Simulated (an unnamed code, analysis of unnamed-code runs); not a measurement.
# Preparing AlN (P6_3mc) as a host crystal, part 3 of 3

Aim: the runs on the perfect crystal AlN (P6_3mc) that a defect calculation needs first.

unnamed code; plane-wave PAW DFT, LDA; relaxation of the host's cell and atoms (the session's first sound run).

So far: Starting point; Host cell relaxation; Primitive cell on a dense mesh; Self-consistent run; Defect free supercell relaxed from its symmetric sites.

## 6. Defect free supercell relaxed from displaced atoms

This step: plane-wave PAW DFT, LDA; relaxation of the defect-free supercell from random displacements, a test of the host's stability (unnamed code).

pristine.rattled/input.yaml reads:

```yaml
crystal:
  lattice:
    - [9.2663134226, 5.3499085489, 0.0]
    - [-9.2663134226, 5.3499085489, 0.0]
    - [0.0, 0.0, 9.8865429035]
  atoms:
    - { symbol: Al, position: [0.0, 0.1666666666, 0.2485037748] }
    - { symbol: Al, position: [0.1666666666, 0.0, 0.2485037748] }
    - { symbol: Al, position: [0.3333333334, 0.3333333334, 0.2485037748] }
    - { symbol: Al, position: [0.0, 0.3333333334, 0.4985037748] }
    - { symbol: Al, position: [0.1666666666, 0.1666666666, 0.4985037748] }
    - { symbol: Al, position: [0.3333333334, 0.0, 0.4985037748] }
    - { symbol: "N", position: [0.0, 0.3333333334, 0.1894962252] }
    - { symbol: "N", position: [0.1666666666, 0.1666666666, 0.1894962252] }
    - { symbol: "N", position: [0.3333333334, 0.0, 0.1894962252] }
    - { symbol: "N", position: [0.0, 0.1666666666, 0.4394962252] }
    - { symbol: "N", position: [0.1666666666, 0.0, 0.4394962252] }
    - { symbol: "N", position: [0.3333333334, 0.3333333334, 0.4394962252] }
    - { symbol: Al, position: [0.0, 0.1666666666, 0.7485037748] }
    - { symbol: Al, position: [0.1666666666, 0.0, 0.7485037748] }
    - { symbol: Al, position: [0.3333333334, 0.3333333334, 0.7485037748] }
    - { symbol: Al, position: [0.0, 0.3333333334, 0.9985037748] }
    - { symbol: Al, position: [0.1666666666, 0.1666666666, 0.9985037748] }
    - { symbol: Al, position: [0.3333333334, 0.0, 0.9985037748] }
    - { symbol: "N", position: [0.0, 0.3333333334, 0.6894962252] }
    - { symbol: "N", position: [0.1666666666, 0.1666666666, 0.6894962252] }
    - { symbol: "N", position: [0.3333333334, 0.0, 0.6894962252] }
    - { symbol: "N", position: [0.0, 0.1666666666, 0.9394962252] }
    - { symbol: "N", position: [0.1666666666, 0.0, 0.9394962252] }
    - { symbol: "N", position: [0.3333333334, 0.3333333334, 0.9394962252] }
    - { symbol: Al, position: [0.0, 0.6666666666, 0.2485037748] }
    - { symbol: Al, position: [0.1666666666, 0.5, 0.2485037748] }
    - { symbol: Al, position: [0.3333333334, 0.8333333333, 0.2485037748] }
    - { symbol: Al, position: [0.0, 0.8333333333, 0.4985037748] }
    - { symbol: Al, position: [0.1666666666, 0.6666666666, 0.4985037748] }
    - { symbol: Al, position: [0.3333333334, 0.5, 0.4985037748] }
    - { symbol: "N", position: [0.0, 0.8333333333, 0.1894962252] }
    - { symbol: "N", position: [0.1666666666, 0.6666666666, 0.1894962252] }
    - { symbol: "N", position: [0.3333333334, 0.5, 0.1894962252] }
    - { symbol: "N", position: [0.0, 0.6666666666, 0.4394962252] }
    - { symbol: "N", position: [0.1666666666, 0.5, 0.4394962252] }
    - { symbol: "N", position: [0.3333333334, 0.8333333333, 0.4394962252] }
    - { symbol: Al, position: [0.0, 0.6666666666, 0.7485037748] }
    - { symbol: Al, position: [0.1666666666, 0.5, 0.7485037748] }
    - { symbol: Al, position: [0.3333333334, 0.8333333333, 0.7485037748] }
    - { symbol: Al, position: [0.0, 0.8333333333, 0.9985037748] }
    - { symbol: Al, position: [0.1666666666, 0.6666666666, 0.9985037748] }
    - { symbol: Al, position: [0.3333333334, 0.5, 0.9985037748] }
    - { symbol: "N", position: [0.0, 0.8333333333, 0.6894962252] }
    - { symbol: "N", position: [0.1666666666, 0.6666666666, 0.6894962252] }
    - { symbol: "N", position: [0.3333333334, 0.5, 0.6894962252] }
    - { symbol: "N", position: [0.0, 0.6666666666, 0.9394962252] }
    - { symbol: "N", position: [0.1666666666, 0.5, 0.9394962252] }
    - { symbol: "N", position: [0.3333333334, 0.8333333333, 0.9394962252] }
    - { symbol: Al, position: [0.5, 0.1666666666, 0.2485037748] }
    - { symbol: Al, position: [0.6666666666, 0.0, 0.2485037748] }
    - { symbol: Al, position: [0.8333333333, 0.3333333334, 0.2485037748] }
    - { symbol: Al, position: [0.5, 0.3333333334, 0.4985037748] }
    - { symbol: Al, position: [0.6666666666, 0.1666666666, 0.4985037748] }
    - { symbol: Al, position: [0.8333333333, 0.0, 0.4985037748] }
    - { symbol: "N", position: [0.5, 0.3333333334, 0.1894962252] }
    - { symbol: "N", position: [0.6666666666, 0.1666666666, 0.1894962252] }
    - { symbol: "N", position: [0.8333333333, 0.0, 0.1894962252] }
    - { symbol: "N", position: [0.5, 0.1666666666, 0.4394962252] }
    - { symbol: "N", position: [0.6666666666, 0.0, 0.4394962252] }
    - { symbol: "N", position: [0.8333333333, 0.3333333334, 0.4394962252] }
    - { symbol: Al, position: [0.5, 0.1666666666, 0.7485037748] }
    - { symbol: Al, position: [0.6666666666, 0.0, 0.7485037748] }
    - { symbol: Al, position: [0.8333333333, 0.3333333334, 0.7485037748] }
    - { symbol: Al, position: [0.5, 0.3333333334, 0.9985037748] }
    - { symbol: Al, position: [0.6666666666, 0.1666666666, 0.9985037748] }
    - { symbol: Al, position: [0.8333333333, 0.0, 0.9985037748] }
    - { symbol: "N", position: [0.5, 0.3333333334, 0.6894962252] }
    - { symbol: "N", position: [0.6666666666, 0.1666666666, 0.6894962252] }
    - { symbol: "N", position: [0.8333333333, 0.0, 0.6894962252] }
    - { symbol: "N", position: [0.5, 0.1666666666, 0.9394962252] }
    - { symbol: "N", position: [0.6666666666, 0.0, 0.9394962252] }
    - { symbol: "N", position: [0.8333333333, 0.3333333334, 0.9394962252] }
    - { symbol: Al, position: [0.5, 0.6666666666, 0.2485037748] }
    - { symbol: Al, position: [0.6666666666, 0.5, 0.2485037748] }
    - { symbol: Al, position: [0.8333333333, 0.8333333333, 0.2485037748] }
    - { symbol: Al, position: [0.5, 0.8333333333, 0.4985037748] }
    - { symbol: Al, position: [0.6666666666, 0.6666666666, 0.4985037748] }
    - { symbol: Al, position: [0.8333333333, 0.5, 0.4985037748] }
    - { symbol: "N", position: [0.5, 0.8333333333, 0.1894962252] }
    - { symbol: "N", position: [0.6666666666, 0.6666666666, 0.1894962252] }
    - { symbol: "N", position: [0.8333333333, 0.5, 0.1894962252] }
    - { symbol: "N", position: [0.5, 0.6666666666, 0.4394962252] }
    - { symbol: "N", position: [0.6666666666, 0.5, 0.4394962252] }
    - { symbol: "N", position: [0.8333333333, 0.8333333333, 0.4394962252] }
    - { symbol: Al, position: [0.5, 0.6666666666, 0.7485037748] }
    - { symbol: Al, position: [0.6666666666, 0.5, 0.7485037748] }
    - { symbol: Al, position: [0.8333333333, 0.8333333333, 0.7485037748] }
    - { symbol: Al, position: [0.5, 0.8333333333, 0.9985037748] }
    - { symbol: Al, position: [0.6666666666, 0.6666666666, 0.9985037748] }
    - { symbol: Al, position: [0.8333333333, 0.5, 0.9985037748] }
    - { symbol: "N", position: [0.5, 0.8333333333, 0.6894962252] }
    - { symbol: "N", position: [0.6666666666, 0.6666666666, 0.6894962252] }
    - { symbol: "N", position: [0.8333333333, 0.5, 0.6894962252] }
    - { symbol: "N", position: [0.5, 0.6666666666, 0.9394962252] }
    - { symbol: "N", position: [0.6666666666, 0.5, 0.9394962252] }
    - { symbol: "N", position: [0.8333333333, 0.8333333333, 0.9394962252] }
basis:
  ecutwfc: 420
  xc_grid: 2
hamiltonian:
  xc: lda
kpoints:
  mp_grid: { grid: [1, 1, 1] }
scf:
  occupations: { method: fermi_dirac, width: 0.01 }
  max_iter: 80
output:
  forces: true
relax:
  f_tol: 0.01
  max_steps: 120
  random_displacement: { amplitude: 0.08, seed: 57 }
checkpoint:
  write: "../pristine.rattled.run"
  compress: false
  write_wavefunctions: false
  write_every: 100000
```

The run is started by

```console
$ dft run input.yaml --threads 4 --pin off --max-ram 7536MiB --backend cpu --events-out ev --progress --plain --runs-dir out
```

Numbers of over 12 decimals in the logs are rounded to 6 here.

The log of the run:

```text
[...]
Crystal: 96 atoms, lattice volume = 980.230 Å³
Basis set: ecut = 420 eV, 19239 PW (Γ), exchange–correlation on 144×144×144 points (8 copies of the dense FFT grid, shifted against one another)
Bands: 288, of which v1, the nominal top of the filled ones, is band 192 counted from 1 (191 counted from 0)
Symmetry: 1 space group operations
k-points: 1
[...]
SCF iter   1: F=—  HF=-42705.863083 eV  |F-HF|=—  |Δ(HF+E_count)|=         —  Δρ=8.97e-3  dr2=9.01e-1  ethr=1.77e-3  ⟨swp⟩=6.0  Hψ=1326  notcnv=0  defer=44
[...]
SCF iter   6: F=-42705.564014 eV  HF=-42705.564015 eV  |F-HF|=6.22e-7  |Δ(HF+E_count)|=   1.44e-5  Δρ=1.41e-5  dr2=1.30e-6  ethr=6.51e-10  ⟨swp⟩=3.0  Hψ=836  notcnv=0
SCF 1 converged in 6 iterations: F = -42705.564014 eV  dr2 = 1.30e-6
[...]
relax step   1: F+E_penalty+E_count = -42705.56401400 eV  Δ(F+E_penalty+E_count) = +0.000e0 eV  max|allowed force component| = 4.261e0 eV/Å  Δτ_max = 0.0000 Å  (6 SCF iters, dr2 threshold 2.50e-6 eV, accepted)
[...]
relax step   2: F+E_penalty+E_count = -42710.35976362 eV  Δ(F+E_penalty+E_count) = -4.796e0 eV  max|allowed force component| = 2.129e0 eV/Å  Δτ_max = 0.0835 Å  (6 SCF iters, dr2 threshold 1.00e-4 eV, accepted)
relax step   3: F+E_penalty+E_count = -42712.71566973 eV  Δ(F+E_penalty+E_count) = -2.356e0 eV  max|allowed force component| = 2.429e-2 eV/Å  Δτ_max = 0.0765 Å  (6 SCF iters, dr2 threshold 1.00e-4 eV, accepted)
relax step   4: F+E_penalty+E_count = -42712.71567487 eV  Δ(F+E_penalty+E_count) = -5.139e-6 eV  max|allowed force component| = 2.419e-2 eV/Å  Δτ_max = 0.0000 Å  (4 SCF iters, accepted)
SCF iter   1: F=—  HF=-42712.715246 eV  |F-HF|=—  |Δ(HF+E_count)|=         —  Δρ=1.61e-4  dr2=2.74e-4  ethr=1.67e-6  ⟨swp⟩=2.0  Hψ=532  notcnv=0  defer=87
[...]
SCF iter   5: F=-42712.716109 eV  HF=-42712.716109 eV  |F-HF|=1.35e-8  |Δ(HF+E_count)|=   5.25e-8  Δρ=1.42e-6  dr2=2.01e-8  ethr=2.60e-11  ⟨swp⟩=3.0  Hψ=676  notcnv=0
SCF 5 converged in 5 iterations: F = -42712.716109 eV  dr2 = 2.01e-8
relax step   5: F+E_penalty+E_count = -42712.71610914 eV  Δ(F+E_penalty+E_count) = -4.343e-4 eV  max|allowed force component| = 4.334e-4 eV/Å  Δτ_max = 0.0024 Å  (5 SCF iters, accepted)
SCF converged after 5 iterations
Free energy (F): -42712.716109 eV
[...]
Internal energy: -42712.716109 eV  (E = F + TS)
E sigma→0 (E₀):  -42712.716109 eV
Fermi energy:    9.315359 eV
[...]
--- Forces (eV/Å), atoms counted from 1 ---
  atom   1  Al    -0.00008521     0.00002345     0.00004990
  atom   2  Al     0.00009861    -0.00020980     0.00016280
  atom   3  Al     0.00018356     0.00009963    -0.00032084
  atom   4  Al    -0.00019685    -0.00002299     0.00007898
  atom   5  Al     0.00007598     0.00009523    -0.00009555
  atom   6  Al    -0.00006122    -0.00003769    -0.00017823
  atom   7  N      0.00000695     0.00003608    -0.00023425
  atom   8  N      0.00004785     0.00002652     0.00006591
  atom   9  N     -0.00003347     0.00008088     0.00001264
  atom  10  N      0.00006031     0.00009450    -0.00000047
  atom  11  N      0.00004017    -0.00010901     0.00013419
  atom  12  N      0.00014875     0.00013102    -0.00017260
  atom  13  Al    -0.00006423    -0.00001786    -0.00010366
  atom  14  Al    -0.00010400    -0.00008070    -0.00017381
  atom  15  Al     0.00007953    -0.00021699    -0.00019115
  atom  16  Al     0.00002572     0.00007973    -0.00003587
  atom  17  Al     0.00004506    -0.00002224    -0.00025125
  atom  18  Al    -0.00012508    -0.00000584     0.00018724
  atom  19  N      0.00001523    -0.00004924     0.00003456
  atom  20  N     -0.00002920     0.00003128     0.00022239
  atom  21  N     -0.00010086     0.00004934     0.00007775
  atom  22  N      0.00017628    -0.00015825     0.00002081
  atom  23  N     -0.00007021     0.00005623    -0.00010384
  atom  24  N     -0.00006765     0.00005271    -0.00007052
  atom  25  Al    -0.00008965     0.00004350     0.00003195
  atom  26  Al     0.00000102     0.00000493     0.00016689
  atom  27  Al     0.00007295    -0.00000659     0.00017729
  atom  28  Al    -0.00008803     0.00014214     0.00009603
  atom  29  Al    -0.00009590     0.00010054    -0.00000169
  atom  30  Al     0.00000008     0.00004195    -0.00043328
  atom  31  N      0.00006921     0.00010534    -0.00000870
  atom  32  N      0.00011127    -0.00017127     0.00001142
  atom  33  N     -0.00038655    -0.00010557    -0.00004034
  atom  34  N     -0.00011195     0.00014364     0.00016849
  atom  35  N      0.00016963    -0.00010362     0.00008932
  atom  36  N      0.00006022     0.00008262    -0.00009166
  atom  37  Al    -0.00000569    -0.00010362     0.00002916
  atom  38  Al     0.00001729     0.00015128    -0.00024344
  atom  39  Al     0.00023438    -0.00002413     0.00014864
  atom  40  Al     0.00005513    -0.00008683     0.00002460
[...]
atom  85  Al     0.00002281    -0.00007210    -0.00012494
  atom  86  Al     0.00013347     0.00021106    -0.00019728
  atom  87  Al    -0.00004183    -0.00003350     0.00014845
  atom  88  Al     0.00003713     0.00020730    -0.00007589
  atom  89  Al     0.00005187    -0.00002440    -0.00000208
  atom  90  Al     0.00001267     0.00014712     0.00007976
  atom  91  N      0.00001091    -0.00003187     0.00020297
  atom  92  N      0.00001568    -0.00004863     0.00002099
  atom  93  N      0.00001529     0.00013186     0.00026520
  atom  94  N     -0.00001173    -0.00018296    -0.00028878
  atom  95  N      0.00006785     0.00000437    -0.00002124
  atom  96  N      0.00001633    -0.00002821     0.00000672
  max |Σ_I F_I| component: 2.57e-5 eV/Å
--- Relaxed structure (5 steps of the walk, 5 accepted, 0 SCFs on fresh bases) ---
  F+E_penalty+E_count = -42712.71610914 eV   max|allowed force component| = 4.334e-4 eV/Å
  atoms:
    - { symbol: Al, position: [-0.000220, 0.166745, 0.249020] }
    - { symbol: Al, position: [0.166450, 8.134093504286177e-5, 0.249017] }
    - { symbol: Al, position: [0.333113, 0.333413, 0.249026] }
    - { symbol: Al, position: [-0.000217, 0.333413, 0.499018] }
    - { symbol: Al, position: [0.166446, 0.166745, 0.499021] }
    - { symbol: Al, position: [0.333115, 8.04822922964854e-5, 0.499020] }
    - { symbol: N, position: [-0.000218, 0.333413, 0.190095] }
    - { symbol: N, position: [0.166448, 0.166747, 0.190093] }
    - { symbol: N, position: [0.333115, 7.948038233332455e-5, 0.190089] }
    - { symbol: N, position: [-0.000220, 0.166745, 0.440093] }
    - { symbol: N, position: [0.166450, 8.101116792157137e-5, 0.440090] }
    - { symbol: N, position: [0.333112, 0.333413, 0.440098] }
    - { symbol: Al, position: [-0.000217, 0.166747, 0.749020] }
    - { symbol: Al, position: [0.166449, 7.988254543175866e-5, 0.749021] }
    - { symbol: Al, position: [0.333116, 0.333414, 0.749022] }
    - { symbol: Al, position: [-0.000218, 0.333414, 0.999022] }
    - { symbol: Al, position: [0.166449, 0.166748, 0.999022] }
    - { symbol: Al, position: [0.333117, 7.97379212773286e-5, 0.999016] }
    - { symbol: N, position: [-0.000217, 0.333414, 0.690091] }
    - { symbol: N, position: [0.166449, 0.166746, 0.690093] }
    - { symbol: N, position: [0.333116, 8.069890520856493e-5, 0.690092] }
    - { symbol: N, position: [-0.000217, 0.166749, 0.940093] }
    - { symbol: N, position: [0.166449, 8.004517065283989e-5, 0.940093] }
    - { symbol: N, position: [0.333116, 0.333413, 0.940094] }
    - { symbol: Al, position: [-0.000219, 0.666745, 0.249017] }
    - { symbol: Al, position: [0.166450, 0.500081, 0.249018] }
    - { symbol: Al, position: [0.333113, 0.833413, 0.249018] }
    - { symbol: Al, position: [-0.000217, 0.833412, 0.499016] }
    - { symbol: Al, position: [0.166447, 0.666744, 0.499019] }
    - { symbol: Al, position: [0.333115, 0.500081, 0.499026] }
    - { symbol: N, position: [-0.000219, 0.833413, 0.190092] }
    - { symbol: N, position: [0.166448, 0.666747, 0.190090] }
    - { symbol: N, position: [0.333118, 0.500079, 0.190094] }
    - { symbol: N, position: [-0.000219, 0.666744, 0.440090] }
    - { symbol: N, position: [0.166450, 0.500081, 0.440091] }
    - { symbol: N, position: [0.333113, 0.833413, 0.440092] }
    - { symbol: Al, position: [-0.000219, 0.666746, 0.749018] }
    - { symbol: Al, position: [0.166447, 0.500079, 0.749024] }
    - { symbol: Al, position: [0.333115, 0.833413, 0.749016] }
    - { symbol: Al, position: [-0.000218, 0.833414, 0.999019] }
    - { symbol: Al, position: [0.166447, 0.666747, 0.999018] }
    - { symbol: Al, position: [0.333118, 0.500081, 0.999021] }
    - { symbol: N, position: [-0.000216, 0.833413, 0.690088] }
    - { symbol: N, position: [0.166447, 0.666744, 0.690093] }
    - { symbol: N, position: [0.333116, 0.500081, 0.690097] }
    - { symbol: N, position: [-0.000219, 0.666746, 0.940090] }
    - { symbol: N, position: [0.166449, 0.500080, 0.940096] }
    - { symbol: N, position: [0.333115, 0.833412, 0.940089] }
    - { symbol: Al, position: [0.499782, 0.166745, 0.249018] }
    - { symbol: Al, position: [0.666449, 7.979869310764665e-5, 0.249015] }
    - { symbol: Al, position: [0.833115, 0.333414, 0.249019] }
    - { symbol: Al, position: [0.499782, 0.333414, 0.499018] }
    - { symbol: Al, position: [0.666448, 0.166746, 0.499018] }
    - { symbol: Al, position: [0.833114, 7.969629271409318e-5, 0.499022] }
    - { symbol: N, position: [0.499780, 0.333412, 0.190098] }
    - { symbol: N, position: [0.666449, 0.166747, 0.190089] }
    - { symbol: N, position: [0.833115, 7.943388793862916e-5, 0.190089] }
    - { symbol: N, position: [0.499782, 0.166746, 0.440090] }
    - { symbol: N, position: [0.666450, 8.041914493778224e-5, 0.440088] }
    - { symbol: N, position: [0.833115, 0.333413, 0.440093] }
    - { symbol: Al, position: [0.499783, 0.166749, 0.749019] }
    - { symbol: Al, position: [0.666446, 7.782948640089327e-5, 0.749018] }
    - { symbol: Al, position: [0.833116, 0.333413, 0.749017] }
    - { symbol: Al, position: [0.499782, 0.333413, 0.999025] }
    - { symbol: Al, position: [0.666450, 0.166748, 0.999017] }
    - { symbol: Al, position: [0.833116, 8.037166143637364e-5, 0.999016] }
    - { symbol: N, position: [0.499781, 0.333414, 0.690090] }
    - { symbol: N, position: [0.666449, 0.166746, 0.690091] }
    - { symbol: N, position: [0.833115, 8.036704999403455e-5, 0.690094] }
    - { symbol: N, position: [0.499784, 0.166749, 0.940092] }
    - { symbol: N, position: [0.666447, 7.851697789396095e-5, 0.940091] }
    - { symbol: N, position: [0.833117, 0.333413, 0.940090] }
    - { symbol: Al, position: [0.499783, 0.666746, 0.249022] }
    - { symbol: Al, position: [0.666449, 0.500080, 0.249020] }
    - { symbol: Al, position: [0.833116, 0.833414, 0.249020] }
    - { symbol: Al, position: [0.499782, 0.833414, 0.499014] }
    - { symbol: Al, position: [0.666450, 0.666748, 0.499022] }
    - { symbol: Al, position: [0.833114, 0.500080, 0.499021] }
    - { symbol: N, position: [0.499780, 0.833412, 0.190094] }
    - { symbol: N, position: [0.666450, 0.666748, 0.190094] }
    - { symbol: N, position: [0.833113, 0.500078, 0.190089] }
    - { symbol: N, position: [0.499782, 0.666746, 0.440094] }
    - { symbol: N, position: [0.666448, 0.500081, 0.440092] }
    - { symbol: N, position: [0.833117, 0.833415, 0.440094] }
    - { symbol: Al, position: [0.499783, 0.666749, 0.749022] }
    - { symbol: Al, position: [0.666445, 0.500079, 0.749022] }
    - { symbol: Al, position: [0.833117, 0.833413, 0.749017] }
    - { symbol: Al, position: [0.499780, 0.833412, 0.999021] }
    - { symbol: Al, position: [0.666451, 0.666749, 0.999021] }
    - { symbol: Al, position: [0.833114, 0.500078, 0.999017] }
    - { symbol: N, position: [0.499781, 0.833413, 0.690088] }
    - { symbol: N, position: [0.666449, 0.666747, 0.690094] }
    - { symbol: N, position: [0.833112, 0.500079, 0.690092] }
    - { symbol: N, position: [0.499784, 0.666749, 0.940095] }
    - { symbol: N, position: [0.666446, 0.500080, 0.940094] }
    - { symbol: N, position: [0.833117, 0.833414, 0.940090] }
```

Run time: 24 s. Hardware: 4 threads of Arm Neoverse V1, shared host; peak memory 1 GiB.

The steps of the relaxation:

| step | energy less that of the first step (eV) | largest force component (eV/Å) |
| --- | --- | --- |
| 1 | 0.0000 | 4.2609 |
| 2 | -4.7957 | 2.1293 |
| 3 | -7.1517 | 0.0243 |
| 4 | -7.1517 | 0.0242 |
| 5 | -7.1521 | 0.0004 |

The relaxation ends 75 meV an atom lower than the displaced start, with a largest force component of 4.3e-4 eV/Å.

## 7. Summary of results

```json
{
  "primitive cell vectors, lengths": "3.089, 3.089, 4.943 Å",
  "supercell relaxed in its symmetry less the displaced and relaxed one": "0.000 eV",
  "energy an atom at the zone centre alone less that on the dense mesh": "0.004 eV"
}
```

In words: Step 2: The cell shrank by 2.4 % in volume. Step 6: The energy fell by 7.152 eV from the randomly displaced start; the atoms end within 0.005 Å of the sites as typed, once the mean shift is taken out. The displaced cell ends within 0.01 eV of the symmetric one relaxed in its symmetry, so no lower structure shows in this supercell. All at zero temperature.

[Logs are printed without paths, hosts, clocks, repeated set-up lines and the standing remarks that a program may print on its own settings, such as how far it seeks lower states.]

[Hosts, paths, dates, database ids (printed as entryN), source tags and the programs' standing remarks are cut or masked in the printed files.]

[Runs of the host that timed out are not shown.]

[For some hosts the program warned that the k-mesh of the response run may be too coarse for force constants and the static dielectric constant; such warnings are not always shown.]
